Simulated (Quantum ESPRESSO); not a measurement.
# SnS2 (Berndtite-2T): band edges, effective masses and transport, part 3 of 4

How do electrons and holes move in SnS2 (Berndtite-2T)? Find the band edges, their curvature and the transport coefficients against doping.

Quantum ESPRESSO 7.5; DFT PBEsol, scalar-relativistic, plane waves, PseudoDojo norm-conserving pseudopotentials.

So far, gap on the ground-state mesh (eV): step 2 (a first look on a coarse mesh) 1.35; step 3 (ground state) 1.28.

The database entry behind the starting cell differs from later determinations by our own check (c about 0.5 % short), so it need not match the best structure at ambient conditions.

## Step 4: Bands over the whole zone

Transport needs the bands over the whole zone. They are solved at fixed density on 18×18×10 points, with empty bands.

File nscf.in:

```
&CONTROL
  verbosity = 'high'
  calculation = 'nscf'
  prefix      = 'x'
  outdir      = './tmp'
  pseudo_dir  = './pseudo'
/
&SYSTEM
  nbnd = 22
  ibrav       = 0
  nat         = 3
  ntyp        = 2
  ecutwfc     = 72.0
  occupations = 'fixed'
/
&ELECTRONS
  diago_full_acc = .true.
  diago_thr_init = 1.0d-9
  conv_thr         = 1.0d-12
  mixing_beta      = 0.7
  electron_maxstep = 100
/
ATOMIC_SPECIES
 Sn    118.7100  Sn.upf
 S      32.0600  S.upf
CELL_PARAMETERS angstrom
     3.639000000    0.000000000    0.000000000
    -1.819500000    3.151466000    0.000000000
     0.000000000    0.000000000    5.868000000
ATOMIC_POSITIONS crystal
 Sn     0.000000000   0.000000000   0.000000000
 S      0.333333000   0.666667000   0.250000000
 S      0.666667000   0.333333000   0.750000000
K_POINTS automatic
 18 18 10 0 0 0
```

On the command line:

```console
OMP_NUM_THREADS=1 mpirun -n 8 pw.x -nk 8 -in nscf.in > nscf.out
```

Output:

```text
[banner, memory and clock lines left out]
Program PWSCF v.7.5

     Atomic positions and unit cell read from directory:
     ./tmp/x.save/

     Message from routine setup:
     using ibrav=0 with symmetry is DISCOURAGED, use correct ibrav instead

     G-vector sticks info

     bravais-lattice index     =            0
     lattice parameter (alat)  =       6.8767  a.u.
     unit-cell volume          =     454.1313 (a.u.)^3
     number of atoms/cell      =            3
     number of atomic types    =            2
     number of electrons       =        26.00
     number of Kohn-Sham states=           22
     kinetic-energy cutoff     =      72.0000  Ry
     charge density cutoff     =     288.0000  Ry
     Exchange-correlation= PBESOL
                           (   1   4  10   8   0   0   0)

     celldm(1)=   6.876713  celldm(2)=   0.000000  celldm(3)=   0.000000
     celldm(4)=   0.000000  celldm(5)=   0.000000  celldm(6)=   0.000000

     crystal axes: (cart. coord. in units of alat)
               a(1) = (   1.000000   0.000000   0.000000 )
               a(2) = (  -0.500000   0.866025   0.000000 )
               a(3) = (   0.000000   0.000000   1.612531 )

     reciprocal axes: (cart. coord. in units 2 pi/alat)
               b(1) = (  1.000000  0.577350 -0.000000 )
               b(2) = (  0.000000  1.154701  0.000000 )
               b(3) = (  0.000000 -0.000000  0.620143 )

     PseudoPot. # 1 for Sn read from file:
     ./pseudo/Sn.upf
     Pseudo is Norm-conserving + core correction, Zval = 14.0
     Using radial grid of 1628 points,  6 beta functions with:
                l(1) =   0
                l(2) =   0
                l(3) =   1
                l(4) =   1
                l(5) =   2
                l(6) =   2

     PseudoPot. # 2 for S  read from file:
     ./pseudo/S.upf
     Pseudo is Norm-conserving + core correction, Zval =  6.0
     Using radial grid of 1146 points,  6 beta functions with:
                l(1) =   0
                l(2) =   0
                l(3) =   1
                l(4) =   1
                l(5) =   2
                l(6) =   2

     atomic species   valence    mass     pseudopotential
     Sn               14.00   118.71000     Sn( 1.00)
     S                 6.00    32.06000     S ( 1.00)

     12 Sym. Ops., with inversion, found

   Cartesian axes

     site n.     atom                  positions (alat units)
         1        Sn     tau(   1) = (   0.0000000   0.0000000   0.0000000  )
         2        S      tau(   2) = (  -0.0000005   0.5773505   0.4031327  )
         3        S      tau(   3) = (   0.5000005   0.2886748   1.2093982  )

   Crystallographic axes

     site n.     atom                  positions (cryst. coord.)
         1        Sn     tau(   1) = (  0.0000000  0.0000000  0.0000000  )
         2        S      tau(   2) = (  0.3333330  0.6666670  0.2500000  )
         3        S      tau(   3) = (  0.6666670  0.3333330  0.7500000  )

     number of k points=   330
                       cart. coord. in units 2pi/alat
        k(    1) = (   0.0000000   0.0000000   0.0000000), wk =   0.0006173
        k(    2) = (   0.0000000   0.0000000   0.0620143), wk =   0.0012346
        k(    3) = (   0.0000000   0.0000000   0.1240286), wk =   0.0012346
        k(    4) = (   0.0000000   0.0000000   0.1860429), wk =   0.0012346
        k(    5) = (   0.0000000   0.0000000   0.2480573), wk =   0.0012346
        k(    6) = (   0.0000000   0.0000000  -0.3100716), wk =   0.0006173
        [...]

                       cryst. coord.
        k(    1) = (   0.0000000   0.0000000   0.0000000), wk =   0.0006173
        k(    2) = (   0.0000000   0.0000000   0.1000000), wk =   0.0012346
        k(    3) = (   0.0000000   0.0000000   0.2000000), wk =   0.0012346
        k(    4) = (   0.0000000   0.0000000   0.3000000), wk =   0.0012346
        k(    5) = (   0.0000000   0.0000000   0.4000000), wk =   0.0012346
        k(    6) = (   0.0000000   0.0000000  -0.5000000), wk =   0.0006173
        [...]

     Dense  grid:    37493 G-vectors     FFT dimensions: (  40,  40,  60)

     Dynamical RAM for                 wfc:       1.57 MB

     Dynamical RAM for     wfc (w. buffer):       1.57 MB

     Dynamical RAM for           str. fact:       1.14 MB

     Dynamical RAM for           local pot:       0.00 MB

     Dynamical RAM for          nlocal pot:       3.86 MB

     Dynamical RAM for                qrad:       2.73 MB

     Dynamical RAM for          rho,v,vnew:       3.91 MB

     Dynamical RAM for           G-vectors:       2.43 MB

     Dynamical RAM for          h,s,v(r/c):       0.09 MB

     Dynamical RAM for          <psi|beta>:       0.02 MB

     Dynamical RAM for                 psi:       3.15 MB

     Dynamical RAM for                hpsi:       3.15 MB

     Dynamical RAM for      wfcinit/wfcrot:       3.16 MB

     The potential is recalculated from file :
     ./tmp/x.save/charge-density

     Starting wfcs are   17 randomized atomic wfcs +    5 random wfcs

     Band Structure Calculation
     Davidson diagonalization with overlap

     Computing kpt #:     1  of    42 on this pool

     Computing kpt #:     2  of    42 on this pool

     Computing kpt #:     3  of    42 on this pool

     Computing kpt #:     4  of    42 on this pool

     Computing kpt #:     5  of    42 on this pool

     Computing kpt #:     6  of    42 on this pool

     Computing kpt #:     7  of    42 on this pool

     Computing kpt #:     8  of    42 on this pool

     Computing kpt #:     9  of    42 on this pool

     Computing kpt #:    10  of    42 on this pool

     Computing kpt #:    11  of    42 on this pool

     Computing kpt #:    12  of    42 on this pool

     Computing kpt #:    13  of    42 on this pool

     Computing kpt #:    14  of    42 on this pool

     Computing kpt #:    15  of    42 on this pool

     Computing kpt #:    16  of    42 on this pool

[...]
Computing kpt #:    35  of    42 on this pool

     Computing kpt #:    36  of    42 on this pool

     Computing kpt #:    37  of    42 on this pool

     Computing kpt #:    38  of    42 on this pool

     Computing kpt #:    39  of    42 on this pool

     Computing kpt #:    40  of    42 on this pool

     Computing kpt #:    41  of    42 on this pool

     Computing kpt #:    42  of    42 on this pool

     ethr =  1.00E-09,  avg # of iterations = 39.6

     End of band structure calculation

          k = 0.0000 0.0000 0.0000 (  4685 PWs)   bands (ev):

   -14.2006 -14.2006 -14.1527 -14.1249 -14.1249  -7.1907  -5.0632   0.9893
     6.0679   6.0679   6.3396   6.3396   6.7366   8.5824  10.2463  12.0684
    12.0684  15.5163  16.1160  16.1160  17.1874  17.7907

          k = 0.0000 0.0000 0.0620 (  4698 PWs)   bands (ev):

   -14.2006 -14.2006 -14.1527 -14.1249 -14.1249  -7.1762  -5.0990   1.0741
     6.0560   6.0560   6.3566   6.3566   6.5008   8.7631  10.2551  12.0412
    12.0413  15.5318  16.0445  16.0445  16.9829  17.8927

          k = 0.0000 0.0000 0.1240 (  4698 PWs)   bands (ev):

   -14.2006 -14.2006 -14.1526 -14.1249 -14.1249  -7.1364  -5.1933   1.3101
     5.9827   6.0297   6.0298   6.3959   6.3959   9.1222  10.2775  11.9719
    11.9719  15.5466  15.8804  15.8804  16.6674  18.1869

          k = 0.0000 0.0000 0.1860 (  4704 PWs)   bands (ev):

   -14.2006 -14.2006 -14.1526 -14.1249 -14.1249  -7.0827  -5.3113   1.6417
     5.4082   6.0036   6.0036   6.4385   6.4385   9.4607  10.3032  11.8893
    11.8893  15.4966  15.7095  15.7095  16.4748  18.6295

     [... levels at further points cut ...]
          k =-0.2778 0.5453-0.2481 (  4674 PWs)   bands (ev):

   -14.2372 -14.2077 -14.1368 -14.1194 -14.0964  -4.7630  -4.5221  -0.4703
     2.4116   2.7032   3.3072   6.1217   6.3499   9.5801  11.9725  12.3115
    13.7303  14.8005  15.8323  16.2504  16.9190  18.6109

     highest occupied, lowest unoccupied level (ev):     6.7460    8.0256

     XML data file, pseudopotentials, collected wavefunctions
```

It took 41 s on 8 MPI ranks of Arm Neoverse V2, shared host; peak memory 0.08 GiB; 5.4 min of CPU time.

Numbers from this step:

| Property | Result |
| --- | --- |
| gap on the band mesh | 1.280 eV |

## Step 5: Search between mesh points

An extremum need not lie on a mesh point. Small steps around each candidate give slope and curvature, and a Newton step moves towards the true extremum.

bands.in, as its differences from nscf.in of step 4:

```diff
@@ -2,3 +2,3 @@
   verbosity = 'high'
-  calculation = 'nscf'
+  calculation = 'bands'
   prefix      = 'x'
@@ -33,3 +33,12 @@
  S      0.666667000   0.333333000   0.750000000
-K_POINTS automatic
- 18 18 10 0 0 0
+K_POINTS crystal
+ 57
+   0.000000000  0.444444444  0.300000000 1
+   0.031007157  0.428940866  0.300000000 1
+   0.000000000  0.471297427  0.300000000 1
+   0.000000000  0.444444444  0.350000000 1
+   0.021925371  0.452469685  0.300000000 1
+   0.021925371  0.414493833  0.300000000 1
+   0.021925371  0.433481759  0.335355339 1
+   0.021925371  0.433481759  0.264644661 1
+      [... 49 more points cut here ...]
```

On the command line:

```console
OMP_NUM_THREADS=1 mpirun -n 8 pw.x -nk 8 -in bands.in > bands.out
```

Output:

```text
[banner, memory and clock lines left out]
Program PWSCF v.7.5

     Atomic positions and unit cell read from directory:
     ./tmp/x.save/

     Message from routine setup:
     using ibrav=0 with symmetry is DISCOURAGED, use correct ibrav instead

     G-vector sticks info

     bravais-lattice index     =            0
     lattice parameter (alat)  =       6.8767  a.u.
     unit-cell volume          =     454.1313 (a.u.)^3
     number of atoms/cell      =            3
     number of atomic types    =            2
     number of electrons       =        26.00
     number of Kohn-Sham states=           22
     kinetic-energy cutoff     =      72.0000  Ry
     charge density cutoff     =     288.0000  Ry
     Exchange-correlation= PBESOL
                           (   1   4  10   8   0   0   0)

     celldm(1)=   6.876713  celldm(2)=   0.000000  celldm(3)=   0.000000
     celldm(4)=   0.000000  celldm(5)=   0.000000  celldm(6)=   0.000000

     crystal axes: (cart. coord. in units of alat)
               a(1) = (   1.000000   0.000000   0.000000 )
               a(2) = (  -0.500000   0.866025   0.000000 )
               a(3) = (   0.000000   0.000000   1.612531 )

     reciprocal axes: (cart. coord. in units 2 pi/alat)
               b(1) = (  1.000000  0.577350 -0.000000 )
               b(2) = (  0.000000  1.154701  0.000000 )
               b(3) = (  0.000000 -0.000000  0.620143 )

     PseudoPot. # 1 for Sn read from file:
     ./pseudo/Sn.upf
     Pseudo is Norm-conserving + core correction, Zval = 14.0
     Using radial grid of 1628 points,  6 beta functions with:
                l(1) =   0
                l(2) =   0
                l(3) =   1
                l(4) =   1
                l(5) =   2
                l(6) =   2

     PseudoPot. # 2 for S  read from file:
     ./pseudo/S.upf
     Pseudo is Norm-conserving + core correction, Zval =  6.0
     Using radial grid of 1146 points,  6 beta functions with:
                l(1) =   0
                l(2) =   0
                l(3) =   1
                l(4) =   1
                l(5) =   2
                l(6) =   2

     atomic species   valence    mass     pseudopotential
     Sn               14.00   118.71000     Sn( 1.00)
     S                 6.00    32.06000     S ( 1.00)

     12 Sym. Ops., with inversion, found

   Cartesian axes

     site n.     atom                  positions (alat units)
         1        Sn     tau(   1) = (   0.0000000   0.0000000   0.0000000  )
         2        S      tau(   2) = (  -0.0000005   0.5773505   0.4031327  )
         3        S      tau(   3) = (   0.5000005   0.2886748   1.2093982  )

   Crystallographic axes

     site n.     atom                  positions (cryst. coord.)
         1        Sn     tau(   1) = (  0.0000000  0.0000000  0.0000000  )
         2        S      tau(   2) = (  0.3333330  0.6666670  0.2500000  )
         3        S      tau(   3) = (  0.6666670  0.3333330  0.7500000  )

     number of k points=    57
                       cart. coord. in units 2pi/alat
        k(    1) = (   0.0000000   0.5132003   0.1860429), wk =   0.0350877
        k(    2) = (   0.0310072   0.5132003   0.1860429), wk =   0.0350877
        k(    3) = (   0.0000000   0.5442075   0.1860429), wk =   0.0350877
        k(    4) = (   0.0000000   0.5132003   0.2170501), wk =   0.0350877
        k(    5) = (   0.0219254   0.5351257   0.1860429), wk =   0.0350877
        k(    6) = (   0.0219254   0.4912749   0.1860429), wk =   0.0350877
        [...]

                       cryst. coord.
        k(    1) = (   0.0000000   0.4444444   0.3000000), wk =   0.0350877
        k(    2) = (   0.0310072   0.4289409   0.3000000), wk =   0.0350877
        k(    3) = (   0.0000000   0.4712974   0.3000000), wk =   0.0350877
        k(    4) = (   0.0000000   0.4444444   0.3500000), wk =   0.0350877
        k(    5) = (   0.0219254   0.4524697   0.3000000), wk =   0.0350877
        k(    6) = (   0.0219254   0.4144938   0.3000000), wk =   0.0350877
        [...]

     Dense  grid:    37493 G-vectors     FFT dimensions: (  40,  40,  60)

     Dynamical RAM for                 wfc:       1.57 MB

     Dynamical RAM for     wfc (w. buffer):       1.57 MB

     Dynamical RAM for           str. fact:       1.14 MB

     Dynamical RAM for           local pot:       0.00 MB

     Dynamical RAM for          nlocal pot:       3.86 MB

     Dynamical RAM for                qrad:       2.73 MB

     Dynamical RAM for          rho,v,vnew:       3.91 MB

     Dynamical RAM for           G-vectors:       2.43 MB

     Dynamical RAM for          h,s,v(r/c):       0.09 MB

     Dynamical RAM for          <psi|beta>:       0.02 MB

     Dynamical RAM for                 psi:       3.15 MB

     Dynamical RAM for                hpsi:       3.15 MB

     Dynamical RAM for      wfcinit/wfcrot:       3.16 MB

     The potential is recalculated from file :
     ./tmp/x.save/charge-density

     Starting wfcs are   17 randomized atomic wfcs +    5 random wfcs

     Band Structure Calculation
     Davidson diagonalization with overlap

     Computing kpt #:     1  of     8 on this pool

     Computing kpt #:     2  of     8 on this pool

     Computing kpt #:     3  of     8 on this pool

     Computing kpt #:     4  of     8 on this pool

     Computing kpt #:     5  of     8 on this pool

     Computing kpt #:     6  of     8 on this pool

     Computing kpt #:     7  of     8 on this pool

     Computing kpt #:     8  of     8 on this pool

     ethr =  1.00E-09,  avg # of iterations = 41.0

     End of band structure calculation

          k = 0.0000 0.5132 0.1860 (  4689 PWs)   bands (ev):

   -14.2803 -14.1661 -14.1629 -14.0936 -14.0935  -5.2841  -4.5445  -0.2924
     2.0903   4.2561   4.5159   5.8921   6.1825   8.0256  11.2960  13.0307
    13.0637  13.3258  16.5214  18.0695  18.8138  18.9835

          k = 0.0310 0.5132 0.1860 (  4694 PWs)   bands (ev):

   -14.2795 -14.1657 -14.1636 -14.0951 -14.0925  -5.2778  -4.5420  -0.2929
     2.0984   4.1647   4.5557   5.8514   6.1994   8.0733  11.3433  13.0279
    13.0828  13.2988  16.5370  17.9843  18.5322  19.3074

          k = 0.0000 0.5442 0.1860 (  4683 PWs)   bands (ev):

   -14.2823 -14.1668 -14.1629 -14.0922 -14.0920  -5.1882  -4.5645  -0.3484
     1.9900   4.2267   4.4957   5.9514   6.1779   8.0251  11.2506  12.8632
    13.0338  13.3077  16.6328  18.3070  19.0364  19.1596

          k = 0.0000 0.5132 0.2171 (  4697 PWs)   bands (ev):

   -14.2803 -14.1661 -14.1629 -14.0935 -14.0935  -5.2667  -4.5605  -0.3053
     2.0204   4.2799   4.6680   5.8976   6.1336   8.0264  11.3507  12.7310
    13.0645  13.4417  16.6758  18.1717  18.6654  18.8680

     [... levels at further points cut ...]
          k = 0.2778 0.5233-0.2881 (  4676 PWs)   bands (ev):

   -14.2389 -14.2056 -14.1377 -14.1198 -14.0956  -4.8142  -4.5057  -0.4350
     2.3676   2.6986   3.3446   6.2244   6.3938   9.6502  11.8754  12.2149
    13.6667  14.9860  15.6604  16.0251  16.8298  18.7859

     XML data file, pseudopotentials, collected wavefunctions
```

Run time: 8.4 s. Hardware: 8 MPI ranks; peak memory 0.09 GiB; 66 s of CPU time.

## Step 6: Locating the extrema

Edit bands.in of step 5 so:

```diff
@@ -35,10 +35,10 @@
  57
-   0.000000000  0.444444444  0.300000000 1
-   0.031007157  0.428940866  0.300000000 1
-   0.000000000  0.471297427  0.300000000 1
-   0.000000000  0.444444444  0.350000000 1
-   0.021925371  0.452469685  0.300000000 1
-   0.021925371  0.414493833  0.300000000 1
-   0.021925371  0.433481759  0.335355339 1
-   0.021925371  0.433481759  0.264644661 1
+   0.000000000  0.457875805  0.323603943 1
+   0.010335719  0.452707945  0.323603943 1
+   0.000000000  0.466826799  0.323603943 1
+   0.000000000  0.457875805  0.340270610 1
+   0.007308457  0.460550885  0.323603943 1
+   0.007308457  0.447892268  0.323603943 1
+   0.007308457  0.454221576  0.335389056 1
+   0.007308457  0.454221576  0.311818830 1
       [... 49 more points cut here ...]
```

Output:

```text
[banner, memory and clock lines left out]
Program PWSCF v.7.5

     Atomic positions and unit cell read from directory:
     ./tmp/x.save/

     Message from routine setup:
     using ibrav=0 with symmetry is DISCOURAGED, use correct ibrav instead

     G-vector sticks info

     bravais-lattice index     =            0
     lattice parameter (alat)  =       6.8767  a.u.
     unit-cell volume          =     454.1313 (a.u.)^3
     number of atoms/cell      =            3
     number of atomic types    =            2
     number of electrons       =        26.00
[...]
k = 0.0000 0.5390 0.2007 (  4689 PWs)   bands (ev):

[...]
13.0296  13.3697  16.6662  18.3242  18.9088  19.0754

          k = 0.0000 0.5287 0.2110 (  4693 PWs)   bands (ev):

[...]
13.0384  13.4140  16.6836  18.2800  18.7891  18.9845

     [... levels at further points cut ...]
          k = 0.2763 0.5359-0.2970 (  4671 PWs)   bands (ev):

   -14.2382 -14.2066 -14.1373 -14.1194 -14.0960  -4.7821  -4.5160  -0.4526
     2.3802   2.6669   3.3102   6.2562   6.3935   9.6600  11.8973  12.1559
    13.6646  15.0438  15.5343  16.2123  16.8381  18.7374

     XML data file, pseudopotentials, collected wavefunctions
```

Wall time 8.1 s (8 MPI ranks); peak memory 0.09 GiB; 64 s of CPU time.

(Continued in part 4 of 4.)

[Launcher and loader lines and one remark on files are left out of these logs.]

[Logs are printed without paths, hosts, clocks, repeated set-up lines and the standing remarks that a program may print on its own settings, such as how far it seeks lower states.]

[Hosts, paths, dates, database ids (printed as entryN), source tags and the programs' standing remarks are cut or masked in the printed files.]
